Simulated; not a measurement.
# Tc of YbP (Fm-3m) from its phonons, part 2 of 2

Each step names its level of theory.

So far, log mean phonon energy ħω_log (meV): step 2 (coupling and resistivity: the database cell, unrelaxed) 19.9.

### Step 3. Resistivity: finite displacements

Level of this step: DFT PBEsol, scalar-relativistic, plane waves, PAW.

Finite displacements in a supercell are the other road to force constants and couplings; here with the base functional.

input.yaml

```yaml
crystal:
  lattice:
    - [0.0, 2.7580056337, 2.7580056337]
    - [2.7580056337, 0.0, 2.7580056337]
    - [2.7580056337, 2.7580056337, 0.0]
  atoms:
    - { symbol: Yb, position: [0.5, 0.5, 0.5] }
    - { symbol: P, position: [0.0, 0.0, 0.0] }
kpoints:
  mp_grid: { grid: [8, 8, 8] }
hamiltonian:
  xc: pbesol
scf:
  occupations: { method: methfessel_paxton, width: 0.2 }
output:
  eigenvalues: true
phonons:
  method: fd
  supercell: [2, 2, 2]
  temperatures: { t_max: 1000, t_step: 50 }
  qpath:
    path:
      - [[0.0, 0.0, 0.0], [0.5, 0.0, 0.5], [0.625, 0.25, 0.625]]
      - [[0.375, 0.375, 0.75], [0.0, 0.0, 0.0], [0.5, 0.5, 0.5], [0.5, 0.25, 0.75], [0.5, 0.0, 0.5]]
    npoints: 10
  electrical_resistivity:
    mesh: [12, 12, 12]
    temperatures: [20.0, 50.0, 80.0, 100.0, 150.0, 200.0, 273.0, 300.0, 400.0, 500.0, 600.0, 800.0]
  superconductivity: { mesh: [12, 12, 12], eliashberg_equations: false }
```

Launch:

```
$ dft run input.yaml --threads 4 --pin off --max-ram 10240MiB --backend cpu --events-out ev --progress --plain --runs-dir out
```

Numbers of over 12 decimals in the logs are rounded to 6 here.

The log of the run:

```text
[...]
Crystal: 16 atoms, lattice volume = 335.665 Å³
Basis set: ecut = 420 eV, 6567 PW (Γ), exchange–correlation on 108×108×108 points (8 copies of the dense FFT grid, shifted against one another)
Bands: 152, of which v1, the nominal top of the filled ones, is band 116 counted from 1 (115 counted from 0)
Symmetry: 384 space group operations
k-points: 8 of 64
[...]
SCF iter   1: F=—  HF=-115352.156302 eV  |F-HF|=—  |Δ(HF+E_count)|=         —  Δρ=3.85e-8  dr2=3.20e-12  ethr=1.00e-12  ⟨swp⟩=3.0  Hψ=3025  notcnv=0  defer=21
[...]
SCF iter   2: F=-115352.156302 eV  HF=-115352.156302 eV  |F-HF|=0.00e0  |Δ(HF+E_count)|=    0.00e0  S|Δr|=    0.00e0  Δρ=1.97e-8  dr2=6.61e-13  ethr=1.00e-12  ⟨swp⟩=6.9  Hψ=4164  notcnv=0
SCF 1 converged in 2 iterations: F = -115352.156302 eV  dr2 = 6.61e-13
[...]
Symmetry: 8 space group operations
k-points: 13 of 64 (time reversal used)
iter 1 solved again at ethr=1.71e-8 eV; its pass at ethr=3.10e-3 eV (dr2=3.96e-5 eV) is discarded
[...]
SCF iter  14: F=-115352.156281 eV  HF=-115352.156281 eV  |F-HF|=2.91e-11  |Δ(HF+E_count)|=  1.46e-11  S|Δr|=    0.00e0  Δρ=3.25e-8  dr2=3.64e-12  ethr=1.00e-12  ⟨swp⟩=6.8  Hψ=10282  notcnv=0
SCF 2 converged in 14 iterations: F = -115352.156281 eV  dr2 = 3.64e-12
[...]
SCF iter  12: F=-115352.156277 eV  HF=-115352.156277 eV  |F-HF|=0.00e0  |Δ(HF+E_count)|=    0.00e0  S|Δr|=    0.00e0  Δρ=4.04e-8  dr2=4.91e-12  ethr=1.00e-12  ⟨swp⟩=7.5  Hψ=11016  notcnv=0
SCF 3 converged in 12 iterations: F = -115352.156277 eV  dr2 = 4.91e-12
[...]
Crystal: 2 atoms, lattice volume = 41.958 Å³
Basis set: ecut = 420 eV, 869 PW (Γ), exchange–correlation on 54×54×54 points (8 copies of the dense FFT grid, shifted against one another)
Bands: 19, of which v1, the nominal top of the filled ones, is band 15 counted from 1 (14 counted from 0)
Symmetry: 48 space group operations
k-points: 29 of 512
[...]
SCF iter   1: F=—  HF=-14420.434207 eV  |F-HF|=—  |Δ(HF+E_count)|=         —  Δρ=1.75e-1  dr2=1.25e1  ethr=3.10e-3  ⟨swp⟩=5.3  Hψ=2692  notcnv=0
[...]
SCF iter  13: F=-14419.019538 eV  HF=-14419.019538 eV  |F-HF|=3.64e-12  |Δ(HF+E_count)|=  1.46e-11  S|Δr|=    0.00e0  Δρ=1.04e-7  dr2=2.43e-12  ethr=1.00e-12  ⟨swp⟩=3.4  Hψ=1540  notcnv=0
SCF 4 converged in 13 iterations: F = -14419.019538 eV  dr2 = 2.43e-12
NSCF: frozen V_eff on 29 k-points
[...]
SCF converged after 2 iterations
[...]
Free energy (F): -115352.156302 eV
[...]
Internal energy: -115352.903337 eV  (E = F + TS)
E sigma→0 (E₀):  -115352.343061 eV
Entropy (-TS):   0.747035 eV (46.690 meV/atom)
Fermi energy:    11.559682 eV
[...]
--- Band table (eV; the first three rows and the last of 8) ---
  k-point 0: bands = [... 112 lower, 11.9753, 11.9753, 12.0714, 12.0714, 12.0714, 12.0714, 12.0714, 12.0714, ... 32 higher]
  k-point 1: bands = [... 112 lower, 11.4355, 11.4355, 11.8741, 11.8741, 11.8741, 12.0636, 12.4126, 12.4126, ... 32 higher]
  k-point 2: bands = [... 112 lower, 11.5436, 11.5436, 11.5436, 11.5436, 11.6349, 11.6349, 11.6349, 11.6349, ... 32 higher]
  k-point 7: bands = [... 112 lower, 11.5526, 11.5526, 11.5526, 11.5526, 11.6017, 11.6017, 11.6017, 11.6017, ... 32 higher]
--- Phonons: 2 displaced members + reference (amplitude 0.0025 Å, Σ member SCF iterations 26) ---
  symmetry images taken by strict's conditions (phonons.symmetry_images: auto; settled by the scattering of the electrons by the phonons, which is asked for)
  ASR residual: 2.791e-4 → 0.000e0 eV/Å²; symmetrization residual: 1.014e-4 eV/Å²
  largest component of a force at the reference: 2.8e-28 eV/Å
  ASR residual per site (eV/Å²): 7.04e-5 2.79e-4
  Γ frequencies (cm⁻¹): 0.00 0.00 0.00 250.77 250.77 250.77
[...]
--- Electrical resistivity: potentials and phonons of a 2×2×2 supercell ---
[...]
at the Fermi level of each mesh (of a tensor a third of its trace):
[...]
12×12×12                     1.6096              4.2197    0.1447    0.1713          20.275
          6×6×6                     1.5309              3.5853    0.1159    0.1503          20.130
          3×3×3                     0.7966              1.7245    0.1186    0.7613          20.916
  resistivity on the deck's mesh, µΩ·cm:
[...]
20.00     1.3167e-2              no     1.3167e-2     1.3167e-2     1.3167e-2       2.2995e-2         1.9818e-2
     50.00     3.3091e-1              no     3.3091e-1     3.3091e-1     3.3091e-1       4.3837e-1         3.6482e-1
     80.00      1.0769e0              no      1.0769e0      1.0769e0      1.0769e0        1.3445e0          1.1105e0
    100.00      1.7661e0              no      1.7661e0      1.7661e0      1.7661e0        2.1382e0          1.7910e0
    150.00      3.7552e0              no      3.7552e0      3.7552e0      3.7552e0        4.3270e0          3.7510e0
    200.00      5.7740e0              no      5.7740e0      5.7740e0      5.7740e0        6.5321e0          5.7435e0
    273.00      8.6181e0              no      8.6181e0      8.6181e0      8.6181e0        9.6740e0          8.5547e0
    300.00      9.6479e0              no      9.6479e0      9.6479e0      9.6479e0        1.0819e1          9.5731e0
    400.00      1.3422e1              no      1.3422e1      1.3422e1      1.3422e1        1.5035e1          1.3303e1
    500.00      1.7205e1              no      1.7205e1      1.7205e1      1.7205e1        1.9265e1          1.7032e1
    600.00      2.1051e1              no      2.1051e1      2.1051e1      2.1051e1        2.3558e1          2.0813e1
    800.00      2.9078e1              no      2.9078e1      2.9078e1      2.9078e1        3.2482e1          2.8666e1
[...]
vibrations of 8 cells: unjudged by the run; compare a larger repeat
[...]
--- Superconductivity: potentials and phonons of a 2×2×2 supercell ---
[...]
mesh         λ    ħω_log (meV)  μ* declared at (meV)
       12×12×12    0.1447          20.275               24.980
          6×6×6    0.1159          20.130               24.745
          3×3×3    0.1186          20.916               25.091
  λ by the species' shares of the modes' patterns: Yb 0.0578, P 0.0869
[...]
0.08      0.000         0.000             -             -             -             -              -
      0.10      0.000         0.000             -             -             -             -              -
      0.12      0.000         0.000             -             -             -             -              -
      0.13      0.000         0.000             -             -             -             -              -
      0.14          -             -             -             -             -             -              -
      0.16          -             -             -             -             -             -              -
      0.20          -             -             -             -             -             -              -
[...]
vibrations of 8 cells: unjudged by the run; compare a larger repeat
[...]
```

Elapsed: 2.2 min, on 4 threads of Arm Neoverse V1, shared host; peak memory 1.9 GiB; 8.1 min of CPU time.

This step gave:

* volume per atom: 20.98 Å³
* zero point energy: 0.06370 eV/cell
* highest frequency, solved or plainly interpolated: 268.8 cm⁻¹
* Debye temperature (second moment): 350 K
* resistivity at 300 K: 9.648 μΩ cm
* coupling constant λ: 0.1447
* density of states at the Fermi level: 1.61 states/eV a spin and cell
* log mean phonon energy ħω_log: 20.27 meV
* transport coupling constant λ_tr: 0.1713, 0.1713, 0.1713 (xx, yy, zz)
* Drude plasma energy: 4.22, 4.22, 4.22 eV (xx, yy, zz)
* resistivity times mean free path: 8.605, 8.605, 8.605 × 10⁻¹⁶ Ω m² (xx, yy, zz)
* second-moment phonon energy ħω₂: 24.98 meV
* coupling λ by branch: 0.0216, 0.0184, 0.0165, 0.038, 0.0281, 0.0221 (branches by rank of frequency)

An empty cell: under 1 mK by a formula, or no transition down to the floor of the Eliashberg search. Transition temperatures:

```
  μ*  McMillan Tc (K)  Allen–Dynes Tc (K)
0.08                -                   -
 0.1                -                   -
0.12                -                   -
0.13                -                   -
0.14                -                   -
0.16                -                   -
 0.2                -                   -
```

### Step 4. Electron–phonon run: r2SCAN at its own relaxed cell

The functional sets the lattice constant, the bands and the force constants.

This step: DFT r2SCAN, scalar-relativistic, plane waves, PAW.

Changes to input.yaml since step 3:

```diff
@@ -2,5 +2,5 @@
   lattice:
-    - [0.0, 2.7580056337, 2.7580056337]
-    - [2.7580056337, 0.0, 2.7580056337]
-    - [2.7580056337, 2.7580056337, 0.0]
+    - [0.0, 2.7970880287, 2.7970880287]
+    - [2.7970880287, 0.0, 2.7970880287]
+    - [2.7970880287, 2.7970880287, 0.0]
   atoms:
@@ -11,3 +11,3 @@
 hamiltonian:
-  xc: pbesol
+  xc: r2scan
 scf:
@@ -17,4 +17,4 @@
 phonons:
-  method: fd
-  supercell: [2, 2, 2]
+  method: dfpt
+  qmesh: [2, 2, 2]
   temperatures: { t_max: 1000, t_step: 50 }
```

The log of the run:

```text
[...]
Crystal: 2 atoms, lattice volume = 43.767 Å³
Basis set: ecut = 500 eV, 1139 PW (Γ), exchange–correlation on 150×150×150 points (125 copies of the dense FFT grid, shifted against one another)
Bands: 19, of which v1, the nominal top of the filled ones, is band 15 counted from 1 (14 counted from 0)
Symmetry: 48 space group operations
k-points: 59 of 512 (irreducible under 8 space group operations, time reversal used)
[...]
SCF iter   1: F=—  HF=-14568.466714 eV  |F-HF|=—  |Δ(HF+E_count)|=         —  Δρ=1.23e-1  dr2=7.08e0  dr2_τ=4.20e-2  ethr=3.10e-3  ⟨swp⟩=4.8  Hψ=5170  notcnv=0
[...]
SCF iter  20: F=-14567.822700 eV  HF=-14567.822700 eV  |F-HF|=1.82e-11  |Δ(HF+E_count)|=  5.46e-12  S|Δr|=    0.00e0  Δρ=1.19e-7  dr2=6.52e-12  dr2_τ=8.73e-14  ethr=1.00e-12  ⟨swp⟩=5.2  Hψ=5508  notcnv=0
SCF 1 converged in 20 iterations: F = -14567.822700 eV  dr2 = 6.52e-12
[...]
DFPT response loops at Γ: preconditioner auto → Kerker (q_TF=auto, 2.547 Å⁻¹) (partly filled bands, converged f_vac=0.000); β = 1.00, the filter's whole step (`scf.mixing.beta` (0.50) is not read by the response loops under this deck's `scf.mixing.preconditioner`; to damp them name `kerker` or `kerker_dos`, under which they read `scf.mixing.beta`, and type it under 1.00, their step now; both keys bind the ground state too); Broyden in place of MSR1
[...]
k-points: 29 of 512
SCF iter   1: F=—  HF=-14568.466559 eV  |F-HF|=—  |Δ(HF+E_count)|=         —  Δρ=1.23e-1  dr2=7.08e0  dr2_τ=4.20e-2  ethr=3.10e-3  ⟨swp⟩=4.8  Hψ=2564  notcnv=0
[...]
SCF iter  20: F=-14567.822700 eV  HF=-14567.822700 eV  |F-HF|=1.82e-12  |Δ(HF+E_count)|=  5.46e-12  S|Δr|=    0.00e0  Δρ=3.55e-8  dr2=4.88e-13  dr2_τ=2.06e-14  ethr=1.00e-12  ⟨swp⟩=2.0  Hψ=1438  notcnv=0
SCF 2 converged in 20 iterations: F = -14567.822700 eV  dr2 = 4.88e-13
[...]
SCF converged after 20 iterations
[...]
Free energy (F): -14567.822700 eV
[...]
Internal energy: -14567.912838 eV  (E = F + TS)
E sigma→0 (E₀):  -14567.845234 eV
Entropy (-TS):   0.090138 eV (45.069 meV/atom)
Fermi energy:    10.954942 eV
[...]
--- Band table (eV; the first three rows and the last of 59) ---
  k-point 0: bands = [... 11 lower, 10.7175, 12.4032, 12.4032, 12.4032, 14.1309, 14.1309, 14.1309, 15.0030]
  k-point 1: bands = [... 11 lower, 10.7200, 11.4736, 11.7877, 11.7877, 14.4908, 14.4989, 14.4989, 15.9194]
  k-point 2: bands = [... 11 lower, 10.7143, 10.8497, 11.0488, 11.0488, 14.8693, 15.3594, 15.3594, 17.7700]
  k-point 58: bands = [... 11 lower, 10.6662, 10.6867, 10.7719, 10.7907, 15.6483, 15.6483, 16.2952, 18.5475]
--- Phonons (Γ-DFPT): 2 representative perturbations + reference, on 59 of 512 k-points (Σ response iterations 22) ---
  k mesh reduced under 8 symmetry operations, with k and −k counted as one. Each operation leaves every solved perturbation unchanged. A smaller set is not considered because the functional reads the kinetic-energy density
  ASR residual: 1.328e-4 → 0.000e0 eV/Å²; symmetrization residual: 2.381e-7 eV/Å²
  ASR residual per site (eV/Å²): 1.05e-4 1.33e-4
  Γ frequencies (cm⁻¹): 0.00 0.00 0.00 244.37 244.37 244.37
--- Phonons (arbitrary-q DFPT): 3 irreducible q on the 2×2×2 mesh ---
[...]
interpolated dispersion: 62 rows × 6 modes
[...]
--- Electrical resistivity: potentials and phonons of a 2×2×2 supercell ---
[...]
at the Fermi level of each mesh (of a tensor a third of its trace):
[...]
12×12×12                     1.6535              4.2005    0.1388    0.1610          20.829
          6×6×6                     1.5148              3.5116    0.0979    0.1306          20.460
          3×3×3                     0.7740              1.3558    0.0529    0.7489          18.035
  resistivity on the deck's mesh, µΩ·cm:
[...]
20.00     1.1881e-2              no     1.1881e-2     1.1881e-2     1.1881e-2       2.1266e-2         1.8024e-2
     50.00     2.9802e-1              no     2.9802e-1     2.9802e-1     2.9802e-1       3.9619e-1         3.2433e-1
     80.00     9.9260e-1              no     9.9260e-1     9.9260e-1     9.9260e-1        1.2452e0          1.0139e0
    100.00      1.6471e0              no      1.6471e0      1.6471e0      1.6471e0        1.9967e0          1.6577e0
    150.00      3.5483e0              no      3.5483e0      3.5483e0      3.5483e0        4.0700e0          3.5251e0
    200.00      5.4757e0              no      5.4757e0      5.4757e0      5.4757e0        6.1547e0          5.4209e0
    273.00      8.1780e0              no      8.1780e0      8.1780e0      8.1780e0        9.1179e0          8.0822e0
    300.00      9.1532e0              no      9.1532e0      9.1532e0      9.1532e0        1.0197e1          9.0431e0
    400.00      1.2720e1              no      1.2720e1      1.2720e1      1.2720e1        1.4164e1          1.2556e1
    500.00      1.6306e1              no      1.6306e1      1.6306e1      1.6306e1        1.8164e1          1.6081e1
    600.00      1.9988e1              no      1.9988e1      1.9988e1      1.9988e1        2.2256e1          1.9695e1
    800.00      2.7804e1              no      2.7804e1      2.7804e1      2.7804e1        3.0904e1          2.7332e1
[...]
vibrations of 8 cells: unjudged by the run; compare a larger repeat
[...]
--- Superconductivity: potentials and phonons of a 2×2×2 supercell ---
[...]
mesh         λ    ħω_log (meV)  μ* declared at (meV)
       12×12×12    0.1388          20.829               25.275
          6×6×6    0.0979          20.460               24.878
          3×3×3    0.0529          18.035               22.330
  λ by the species' shares of the modes' patterns: Yb 0.0511, P 0.0877
[...]
0.08      0.000         0.000             -             -             -             -              -
      0.10      0.000         0.000             -             -             -             -              -
      0.12      0.000         0.000             -             -             -             -              -
      0.13          -             -             -             -             -             -              -
      0.14          -             -             -             -             -             -              -
      0.16          -             -             -             -             -             -              -
      0.20          -             -             -             -             -             -              -
[...]
vibrations of 8 cells: unjudged by the run; compare a larger repeat
[...]
```

Run time: 4 min. Hardware: 4 threads; peak memory 2.6 GiB; 15 min of CPU time.

This step gave:

| Item | Value |
| --- | --- |
| volume per atom | 21.88 Å³ |
| zero point energy | 0.06300 eV/cell |
| highest frequency, solved or plainly interpolated | 267.7 cm⁻¹ |
| Debye temperature (second moment) | 346 K |
| resistivity at 300 K | 9.153 μΩ cm |
| coupling constant λ | 0.1388 |
| density of states at the Fermi level | 1.653 states/eV a spin and cell |
| log mean phonon energy ħω_log | 20.83 meV |
| transport coupling constant λ_tr | 0.161, 0.161, 0.161 (xx, yy, zz) |
| Drude plasma energy | 4.201, 4.201, 4.201 eV (xx, yy, zz) |
| resistivity times mean free path | 8.62, 8.62, 8.62 × 10⁻¹⁶ Ω m² (xx, yy, zz) |
| second-moment phonon energy ħω₂ | 25.27 meV |
| coupling λ by branch | 0.0185, 0.0165, 0.0141, 0.0371, 0.0265, 0.026 (branches by rank of frequency) |

An empty cell: under 1 mK by a formula, or no transition down to the floor of the Eliashberg search. Transition temperatures:

```
  μ*  McMillan Tc (K)  Allen–Dynes Tc (K)
0.08                -                   -
 0.1                -                   -
0.12                -                   -
0.13                -                   -
0.14                -                   -
0.16                -                   -
 0.2                -                   -
```

The Eliashberg function α²F has structure finer than the step of the table below, so its rows give means over 1 meV, whole bins alone (the curve runs from 0.13 to 33.1 meV). Peaks (meV: height): α²F 12.3: 0.109, 29.4: 0.433, 30.5: 0.538; α²F tr 12.3: 0.135, 29.2: 0.575, 31.0: 0.569.

The Eliashberg function α²F by phonon energy; means over each step:

```
phonon energy (meV)      α²F   α²F tr
                  1        0        0
                  2   8.9e-5   1.7e-5
                  3   8.3e-4   2.6e-4
                  4  0.00174   8.2e-4
                  5  0.00305  0.00224
                  6  0.00420  0.00365
                  7  0.00524  0.00475
                  8  0.00730  0.00666
                  9   0.0142   0.0125
                 10   0.0327   0.0289
                 11   0.0411   0.0422
                 12   0.0633   0.0767
                 13   0.0255   0.0302
                 14   0.0431   0.0542
                 15   0.0263   0.0392
                 16  0.00392  0.00690
                 17        0        0
                 18        0        0
                 19        0        0
                 20        0        0
                 21        0        0
                 22        0        0
                 23        0        0
                 24        0        0
                 25        0        0
                 26        0        0
                 27        0        0
                 28   0.0196   0.0284
                 29    0.325    0.444
                 30    0.407    0.428
                 31    0.440    0.533
                 32    0.149    0.185
```

The Eliashberg function α²F has structure finer than the step of the table below, so its rows give means over 1 meV, whole bins alone (the curve runs from 0.13 to 33.1 meV). Peaks (meV: height): α²F 12.3: 0.109, 29.4: 0.433, 30.5: 0.538; Yb 12.3: 0.105, 14.1: 0.0498, 30.5: 0.048; P 29.4: 0.415, 30.5: 0.490.

Table of Eliashberg function α²F by phonon energy; means over each step:

```
phonon energy (meV)      α²F       Yb        P
                  1        0        0        0
                  2   8.9e-5   8.7e-5   1.8e-6
                  3   8.3e-4   7.0e-4   1.3e-4
                  4  0.00174  0.00147   2.4e-4
                  5  0.00305  0.00264   4.4e-4
                  6  0.00420  0.00364   5.5e-4
                  7  0.00524  0.00460   6.8e-4
                  8  0.00730  0.00646   8.6e-4
                  9   0.0142   0.0127  0.00150
                 10   0.0327   0.0297  0.00304
                 11   0.0411   0.0381  0.00308
                 12   0.0633   0.0605  0.00286
                 13   0.0255   0.0246   9.2e-4
                 14   0.0431   0.0420  0.00115
                 15   0.0263   0.0257   5.3e-4
                 16  0.00392  0.00385   4.1e-5
                 17        0        0        0
                 18        0        0        0
                 19        0        0        0
                 20        0        0        0
                 21        0        0        0
                 22        0        0        0
                 23        0        0        0
                 24        0        0        0
                 25        0        0        0
                 26        0        0        0
                 27        0        0        0
                 28   0.0196   2.5e-4   0.0194
                 29    0.325   0.0100    0.315
                 30    0.407   0.0318    0.375
                 31    0.440   0.0303    0.410
                 32    0.149  0.00723    0.142
```

### Step 5. Results

* meshes: q 2×2×2, k 8×8×8, scattering 12×12×12
* coupling constant λ: 0.139
* log mean phonon energy ħω_log: 20.8 meV

What this shows: In the last run (r2SCAN, q 2×2×2, k 8×8×8, scattering 12×12×12), with λ = 0.14 and ħω_log = 20.8 meV, Tc at μ* = 0.13 is under 1 mK by the formulas. In that run Allen and Dynes's formula gives no transition above 0.05 K at μ* = 0.10 or more. By the run's own test λ is not converged in the fine mesh: it moves by 29 % between the two finest. The run's transport test calls it not converged in the mesh; ρ(300 K) moves by 12 % in the component that moves most. These meshes are coarse. Over the runs, λ takes the values 0.149, 0.145 and 0.139, in the order shown. In this family the pairing and the mass enhancement may come from spin or valence fluctuations and not from phonons. μ* is a typed number, phonons are harmonic, and spin fluctuations are left out; with λ this near or under μ*(1 + 0.62 λ), the formulas give Tc only to its order of magnitude, or none.

[Logs are printed without paths, hosts, clocks, repeated set-up lines and the standing remarks that a program may print on its own settings, such as how far it seeks lower states.]

[Hosts, paths, dates, database ids (printed as entryN), source tags and the programs' standing remarks are cut or masked in the printed files.]
